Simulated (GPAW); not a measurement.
# Sc: plasmons and their dispersion

What would EELS show for Sc at finite q?

Calculated with GPAW 26.7.0; DFT, PBE, plane-wave PAW (GPAW data sets), scalar-relativistic, RPA, finite momentum transfer.

**1. Starting point**

It takes space group P6_3/mmc (No. 194, hexagonal). The conventional cell has a = 3.309 Å, b = 3.309 Å, c = 5.273 Å, α = 90.00°, β = 90.00°, γ = 120.00°. Sc has 12 Sc at 3.26 to 3.31 Å nearest.

As a file:

```cif
data_structure
_symmetry_space_group_name_H-M 'P 1'
_symmetry_Int_Tables_number 1
_cell_length_a 3.3090
_cell_length_b 3.3090
_cell_length_c 5.2733
_cell_angle_alpha 90.000
_cell_angle_beta 90.000
_cell_angle_gamma 120.000
_cell_volume 50.00
loop_
_atom_site_label
_atom_site_type_symbol
_atom_site_fract_x
_atom_site_fract_y
_atom_site_fract_z
_atom_site_occupancy
Sc1 Sc 0.66667 0.33333 0.75000 1
Sc2 Sc 0.33333 0.66667 0.25000 1
```

**2. Ground state**

The self-consistent density comes first; it also tells whether there is a gap, which decides the occupations and the need for a Drude term.

This step: DFT, PBE, plane-wave PAW (GPAW data sets), scalar-relativistic, ground state (GPAW 26.7.0).

gs.py

```python
from ase import Atoms
from ase.dft.bandgap import bandgap
from gpaw import GPAW, PW, FermiDirac

atoms = Atoms(['Sc', 'Sc'],
              cell=[[3.308999999987, 0.000000000000, 0.000000000000],
                    [-1.654499999993, 2.865678061111, 0.000000000000],
                    [0.000000000000, 0.000000000000, 5.273300000000]],
              scaled_positions=[[0.666666666667, 0.333333333333, 0.750000000000],
                                [0.333333333333, 0.666666666667, 0.250000000000]],
              pbc=[True, True, True])
atoms.calc = GPAW(mode=PW(400), xc='PBE', kpts={'size': (9, 9, 4), 'gamma': True},
                  occupations=FermiDirac(0.05), maxiter=150, txt='gs.txt')
print('energy (eV)', atoms.get_potential_energy())
print('Fermi level (eV)', atoms.calc.get_fermi_level())
print('valence electrons', atoms.calc.get_number_of_electrons())
print('gap (eV)', bandgap(atoms.calc, output=None)[0])
print('direct gap (eV)', bandgap(atoms.calc, direct=True, output=None)[0])
atoms.calc.write('gs.gpw')
```

The run is started by

```sh
OMP_NUM_THREADS=1 python gs.py
```

Numbers of over 12 decimals in the logs are rounded to 6 here.

Output:

```text
__  _  _
 | _ |_)|_||  |
 |__||  | ||/\| - 26.7.0

Versions:
  Python: 3.12.14
  ASE:    3.29.0
  Numpy:  2.5.5
  Scipy:  1.18.1
  Libxc:  7.0.0

Input parameters:
  mode=PW(ecut=400.0),
  kpts=MonkhorstPack(size=(9, 9, 4), gamma=True),
  maxiter=150,
  occupations=Occupations(name='fermi-dirac', width=0.05, fixmagmom=False),
  xc=XC(name='PBE')

Diagonalizing LCAO Hamiltonian
Converting LCAO to pw mode

           Sc

[...]
| band index |      eig [eV] | occ [0-2] |
|          0 |       -43.935 |     2.000 |
|        ... |               |           |
|          2 |       -22.734 |     2.000 |
|          3 |       -22.419 |     2.000 |
[...]
|         16 |         7.911 |     0.000 |
|         17 |         7.911 |     0.000 |

No gap
No difference between direct/indirect transitions

--- standard output ---
energy (eV) -9.325995
Fermi level (eV) 5.534497
valence electrons 22.0
gap (eV) 0.0
direct gap (eV) 0.0
[key lines of the parts left out:]
Converged in 11 steps
Free energy:      -9.340958
dipole moment: (0.000000, 0.000000, 0.000001)  # |e|*Ang
```

Run time: 13 s. Hardware: 1 thread of Arm Neoverse V1, shared host; peak memory 0.14 GiB.

This step gave:

```
energy       : -9.326 eV
Fermi energy : 5.534 eV
electrons    : 22
```

There are states at the Fermi level within the smearing, so the occupations stay smeared.

**3. Bands for the response**

At the fixed density, many empty bands are solved on the mesh of the response, since the spectrum sums over them.

This step: DFT, PBE, plane-wave PAW (GPAW data sets), scalar-relativistic, bands at fixed density (GPAW 26.7.0).

nscf.py

```python
from ase.dft.bandgap import bandgap
from gpaw import GPAW, FermiDirac

calc = GPAW('gs.gpw').fixed_density(kpts={'size': (18, 18, 10), 'gamma': True}, nbands=43, convergence={'bands': 37},
                                    occupations=FermiDirac(0.05), txt='nscf.txt')
print('gap (eV)', bandgap(calc, output=None)[0])
print('direct gap (eV)', bandgap(calc, direct=True, output=None)[0])
print('top band over the Fermi level (eV)', min(calc.get_eigenvalues(kpt=k)[36] for k in range(len(calc.get_ibz_k_points()))) - calc.get_fermi_level())
calc.write('full.gpw', mode='all')
```

The run is started by

```sh
OMP_NUM_THREADS=1 python nscf.py
```

Output:

```text
Diagonalizing LCAO Hamiltonian
Converting LCAO to pw mode
convergence criteria:
- Maximum integral of absolute [eigenst]ate change: 4e-08 eV^2 / valence electron
maximum number of iterations: 150

SCF iterations
|iter     |      energy | eigst |  dens |
|iter:   1||             | +3.35 |       |
|iter:   2||             | +2.40 |       |
|iter:   3||             | +1.74 |       |
[...]
|iter:  22||             | -6.98 |       |
|iter:  23||             | -7.32 |       |
|iter:  24||             | -7.56c|       |
SCF steps: 24
  __  _  _
 | _ |_)|_||  |
 |__||  | ||/\| - 26.7.0

Versions:
  Python: 3.12.14
  ASE:    3.29.0
  Numpy:  2.5.5
  Scipy:  1.18.1
  Libxc:  7.0.0

Input parameters:
  mode=PW(ecut=400.0),
  convergence={'bands': 37},
  gpts=array([16, 16, 25]),
  kpts=MonkhorstPack(size=(18, 18, 10), gamma=True),
  maxiter=150,
  nbands=43,
  occupations=Occupations(name='fermi-dirac', width=0.05, fixmagmom=False),
  parallel={},
  xc=XC(name='PBE')

--- standard output ---
gap (eV) 0.0
direct gap (eV) 0.0
top band over the Fermi level (eV) 22.040680
```

The job ended after 6.9 min (1 thread; peak memory 0.4 GiB).

**4. Loss at finite momentum**

The inverse dielectric function at finite momentum is what electrons and inelastic X-rays measure.

This step: DFT, PBE, plane-wave PAW (GPAW data sets), scalar-relativistic, RPA, finite momentum transfer (GPAW 26.7.0).

eels.py

```python
import numpy as np
from gpaw.response.df import DielectricFunction

df = DielectricFunction('full.gpw', frequencies={'type': 'nonlinear', 'domega0': 0.03, 'omega2': 8},
                        ecut=30,
                        eta=0.15,
                        nbands=37,
                        txt='df.txt')
for i, q_c in enumerate([[0.0555555556, 0.0555555556, 0.0000000000], [0.1111111111, 0.1111111111, 0.0000000000], [0.2222222222, 0.2222222222, 0.0000000000], [0.3333333333, 0.3333333333, 0.0000000000], [0.5000000000, 0.5000000000, 0.0000000000]]):
    df.get_eels_spectrum(xc='RPA', q_c=np.array(q_c), filename=f'eels_{i}.csv')
```

The run is started by

```sh
OMP_NUM_THREADS=1 python eels.py
```

Output:

```text
Using integrator: PointIntegrator
NonLinearFrequencyDescriptor(from 0.000 to 78.754 eV, 518 points)
Nonperiodic BCs:  [False False False]
Using integrator: PointIntegrator
NonLinearFrequencyDescriptor(from 0.000 to 78.754 eV, 518 points)
Nonperiodic BCs:  [False False False]
Using integrator: PointIntegrator

Calculating chi0 body with:
    Ground state adapter containing:
    Number of spins: 1
    Number of kpoints: 3240
    Number of irreducible kpoints: 330
    Number of completely occupied states: 8
    Number of partially occupied states: 14

    Linear response parametrization:
    q_c: [0.0555555556, 0.0555555556, 0.0]
    Number of frequency points: 518
    Planewave cutoff: 30.0
    Number of bands: 37
    Number of planewaves: 23
    Broadening (eta): 0.15

Integrating chi0 body.

Symmetries of q_c:
    Direct symmetries (Uq -> q): 2
    Indirect symmetries (TUq -> q): 0
In total 2 allowed symmetries.

1638 groups of equivalent kpoints. 49.444444% reduction.

Integral kind: spectral function
```

Wall time 4.1 min (1 thread); peak memory 0.22 GiB.

Read-outs, printed or worked out from the files:

* centre of weight of the strongest loss peak in the window: 13.27 eV

The loss function −Im 1/ε(q,E) has structure finer than the step of the table below, so its rows give means over 1 eV, whole bins alone (the curve runs from 0 to 22.0 eV). Peaks (eV: height): q = 0.21 Å⁻¹ 13.3: 3.11; q = 0.42 Å⁻¹ 13.7: 2.74; q = 0.84 Å⁻¹ 6.8: 0.640, 14.2: 1.71, 16.4: 1.49; q = 1.27 Å⁻¹ 3.9: 0.281, 6.8: 0.501, 14.5: 0.933, 18.7: 0.811; q = 1.90 Å⁻¹ 3.6: 0.238, 12.8: 0.381, 13.9: 0.445.

The momentum lies along (0.50, 0.87, 0.00); shown as far as the bands summed reach, 22 eV. The loss function −Im 1/ε(q,E) by energy loss; means over each step:

| energy loss (eV) | q = 0.21 Å⁻¹ | q = 0.42 Å⁻¹ | q = 0.84 Å⁻¹ | q = 1.27 Å⁻¹ | q = 1.90 Å⁻¹ |
| --- | --- | --- | --- | --- | --- |
| 1 | 0.0316 | 0.0288 | 0.0318 | 0.0432 | 0.0423 |
| 2 | 0.0527 | 0.0559 | 0.0726 | 0.0972 | 0.123 |
| 3 | 0.112 | 0.127 | 0.178 | 0.202 | 0.209 |
| 4 | 0.152 | 0.166 | 0.184 | 0.244 | 0.185 |
| 5 | 0.262 | 0.225 | 0.192 | 0.166 | 0.0852 |
| 6 | 0.240 | 0.331 | 0.336 | 0.218 | 0.114 |
| 7 | 0.300 | 0.381 | 0.534 | 0.415 | 0.123 |
| 8 | 0.258 | 0.276 | 0.381 | 0.315 | 0.105 |
| 9 | 0.332 | 0.326 | 0.317 | 0.278 | 0.135 |
| 10 | 0.545 | 0.455 | 0.341 | 0.281 | 0.161 |
| 11 | 0.958 | 0.771 | 0.450 | 0.327 | 0.199 |
| 12 | 1.84 | 1.59 | 0.726 | 0.393 | 0.283 |
| 13 | 2.90 | 2.50 | 1.15 | 0.559 | 0.341 |
| 14 | 2.49 | 2.33 | 1.60 | 0.835 | 0.377 |
| 15 | 1.44 | 1.51 | 1.39 | 0.882 | 0.309 |
| 16 | 0.821 | 0.859 | 1.42 | 0.833 | 0.245 |
| 17 | 0.480 | 0.459 | 0.980 | 0.624 | 0.258 |
| 18 | 0.282 | 0.282 | 0.548 | 0.694 | 0.238 |
| 19 | 0.179 | 0.173 | 0.378 | 0.695 | 0.247 |
| 20 | 0.128 | 0.118 | 0.243 | 0.560 | 0.293 |
| 21 | 0.112 | 0.0950 | 0.170 | 0.463 | 0.317 |

**5. Outcome**

```
centre of weight of the strongest loss peak in the window (loss at finite momentum, q = 0.21 per Å) : 13.3 eV
```

At q = 0.21 Å⁻¹ the loss function has distinct maxima near 13.2 eV. Loss at finite momentum: the centre of weight of the main loss peak, taken over the points above half height, moves from 13.3 eV at q = 0.21 Å⁻¹ to 14.8 eV at 0.84 Å⁻¹. Heights and fine structure depend on the k-mesh and the broadening typed. The window ends at 22 eV, and stronger loss can lie above it. 

[Machine, clock and banner lines and Python warnings are left out of the logs.]

[Logs are printed without paths, hosts, clocks, repeated set-up lines and the standing remarks that a program may print on its own settings, such as how far it seeks lower states.]

[Hosts, paths, dates, database ids (printed as entryN), source tags and the programs' standing remarks are cut or masked in the printed files.]
